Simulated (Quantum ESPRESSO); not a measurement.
## Magnetic starts on NiS

Aim: find out whether NiS keeps magnetic moments.

Method: PBE with U = 4.5 eV on Ni d, ortho-atomic projectors; plane waves, U on orthogonalised atomic orbitals unless named otherwise, collinear spin, no spin–orbit coupling, in Quantum ESPRESSO 7.5.

Report form: the programs' logs are mostly left out.

The database entry behind the starting cell differs from later determinations by our own check (about 0.4 % short), so it need not match the best structure at ambient conditions.

### Step 1. The starting structure

The structure is hexagonal, space group P6_3/mmc (No. 194). Conventional cell: a = 3.425 Å, b = 3.425 Å, c = 5.340 Å, α = 90.00°, β = 90.00°, γ = 120.00°. Nearest to Ni lie 6 S at 2.39 Å and 2 Ni at 2.67 Å. S has 6 Ni at 2.39 Å nearest. Farther neighbours and most contacts between anions are not listed.

### Step 2. Probe run

One run in the crystal's own cell, under PBE with U = 4.5 eV on Ni d, ortho-atomic projectors, Quantum ESPRESSO with GBRV potentials, shows which elements keep a moment. Transition or f elements with 0.3 μB or more enter the spin model; moments induced on other atoms do not.

File pw.in:

```
&control
  calculation = 'scf'
  prefix = 'pw'
  outdir = './tmp/'
  pseudo_dir = './pseudo/'
  verbosity = 'low'
/
&system
  ibrav = 0
  nat = 4
  ntyp = 2
  ecutwfc = 45
  ecutrho = 360
  nbnd = 38
  occupations = 'smearing'
  smearing = 'fd'
  degauss = 0.00367493
  nspin = 2
  starting_magnetization(1) = 0.1111
/
&electrons
  conv_thr = 1.0e-08
  electron_maxstep = 120
  mixing_beta = 0.3
  mixing_mode = 'plain'
/
ATOMIC_SPECIES
  Ni 58.6934 Ni.upf
  S 32.0600 S.upf
CELL_PARAMETERS angstrom
  3.42500000 0.00000000 0.00000000
  -1.71250000 2.96613701 0.00000000
  0.00000000 0.00000000 5.34000000
ATOMIC_POSITIONS crystal
  Ni 0.00000000 0.00000000 0.00000000
  Ni 0.00000000 0.00000000 0.50000000
  S 0.33333333 0.66666667 0.25000000
  S 0.66666667 0.33333333 0.75000000
K_POINTS automatic
  8 8 5 0 0 0
HUBBARD {ortho-atomic}
U Ni-3d 4.5
```

On the command line:

```
> OMP_NUM_THREADS=1 mpirun -n 4 pw.x -nk 4 -in pw.in > pw.out
```

Elapsed: 79 s, on 4 MPI ranks of Arm Neoverse V1, shared host; peak memory 0.49 GiB.

No atom keeps a moment above 0.05 μB.

The run ends non-magnetic; no element reaches 0.3 μB.

### Step 3. Parallel+ start

The parallel start is run again with a narrower occupation width, which is kinder to small moments.

pw.in, as its differences from that of step 2:

```diff
@@ -16,3 +16,3 @@
   smearing = 'fd'
-  degauss = 0.00367493
+  degauss = 0.00293995
   nspin = 2
```

It took 68 s on 4 MPI ranks; peak memory 0.49 GiB; 4.5 min of CPU time.

Spin moment in the sphere by atom:

| atom | spin moment in the sphere (μB) |
| --- | --- |
| Ni1 | 1.35 |
| Ni2 | 1.35 |
| S3 | 0.24 |
| S4 | 0.24 |

The run ends ferromagnetic.

### Step 4. Compensated +− start

Some crystals lose a parallel moment but keep an opposed one, so this pattern is tried.

pw.in, as its differences from that of step 3:

```diff
@@ -10,6 +10,6 @@
   nat = 4
-  ntyp = 2
+  ntyp = 3
   ecutwfc = 45
   ecutrho = 360
-  nbnd = 38
+  nbnd = 36
   occupations = 'smearing'
@@ -19,2 +19,3 @@
   starting_magnetization(1) = 0.1111
+  starting_magnetization(2) = -0.1111
 /
@@ -27,3 +28,4 @@
 ATOMIC_SPECIES
-  Ni 58.6934 Ni.upf
+  Ni1 58.6934 Ni.upf
+  Ni2 58.6934 Ni.upf
   S 32.0600 S.upf
@@ -34,4 +36,4 @@
 ATOMIC_POSITIONS crystal
-  Ni 0.00000000 0.00000000 0.00000000
-  Ni 0.00000000 0.00000000 0.50000000
+  Ni1 0.00000000 0.00000000 0.00000000
+  Ni2 0.00000000 0.00000000 0.50000000
   S 0.33333333 0.66666667 0.25000000
@@ -41,2 +43,3 @@
 HUBBARD {ortho-atomic}
-U Ni-3d 4.5
+U Ni1-3d 4.5
+U Ni2-3d 4.5
```

Wall time 55 s (4 MPI ranks); peak memory 0.53 GiB.

Spin moment in the sphere by atom:

```
atom  spin moment in the sphere (μB)
 Ni1                            1.27
 Ni2                           -1.27
  S3                            0.00
  S4                            0.00
```

The run ends antiferromagnetic.

### Step 5. Compensated q=(0,1/2,0) +−+− start

File pw.in:

```
&control
  calculation = 'scf'
  prefix = 'pw'
  outdir = './tmp/'
  pseudo_dir = './pseudo/'
  verbosity = 'low'
/
&system
  ibrav = 0
  nat = 8
  ntyp = 3
  ecutwfc = 45
  ecutrho = 360
  nbnd = 67
  occupations = 'smearing'
  smearing = 'fd'
  degauss = 0.00293995
  nspin = 2
  starting_magnetization(1) = 0.1111
  starting_magnetization(2) = -0.1111
/
&electrons
  conv_thr = 2.0e-08
  electron_maxstep = 120
  mixing_beta = 0.3
  mixing_mode = 'plain'
/
ATOMIC_SPECIES
  Ni1 58.6934 Ni.upf
  Ni2 58.6934 Ni.upf
  S 32.0600 S.upf
CELL_PARAMETERS angstrom
  3.42500000 0.00000000 0.00000000
  -3.42500000 5.93227402 0.00000000
  0.00000000 0.00000000 5.34000000
ATOMIC_POSITIONS crystal
  Ni1 0.00000000 0.00000000 0.00000000
  Ni2 0.00000000 0.50000000 0.00000000
  Ni1 0.00000000 0.00000000 0.50000000
  Ni2 0.00000000 0.50000000 0.50000000
  S 0.33333333 0.33333333 0.25000000
  S 0.33333333 0.83333333 0.25000000
  S 0.66666667 0.16666667 0.75000000
  S 0.66666667 0.66666667 0.75000000
K_POINTS automatic
  8 4 5 0 0 0
HUBBARD {ortho-atomic}
U Ni1-3d 4.5
U Ni2-3d 4.5
```

It took 5.5 min on 4 MPI ranks; peak memory 1.1 GiB.

Spin moment in the sphere by atom:

```
atom  spin moment in the sphere (μB)
 Ni1                            1.30
 Ni2                           -1.30
 Ni3                            1.30
 Ni4                           -1.30
  S5                           -0.07
  S6                            0.07
  S7                            0.07
  S8                           -0.07
```

The run ends antiferromagnetic.

### Step 6. Summary of results

```json
{
  "start “parallel ++”": "ferromagnetic, largest moment 1.35 μB, 154.2 meV an atom",
  "start “compensated +−”": "antiferromagnetic, largest moment 1.27 μB, 0.0 meV an atom",
  "start “compensated q=(0,1/2,0) +−+−”": "antiferromagnetic, largest moment 1.30 μB, 65.3 meV an atom"
}
```

In words: NiS kept no moment of 0.3 μB in the first parallel run. Of the further starts the lowest ends antiferromagnetic, with moments up to 1.27 μB. Energies are taken at zero occupation width, and those of different cells carry their own mesh errors.

[Logs and program files are shortened in this print: banners, set-up blocks, solver, clock and traceback lines can be left out without a mark of their own.]

[Logs are printed without paths, hosts, clocks, repeated set-up lines and the standing remarks that a program may print on its own settings, such as how far it seeks lower states.]

[Hosts, paths, dates, database ids (printed as entryN), source tags and the programs' standing remarks are cut or masked in the printed files.]

[Where a cell is said to come from a database of computed structures, the database is the Materials Project.]
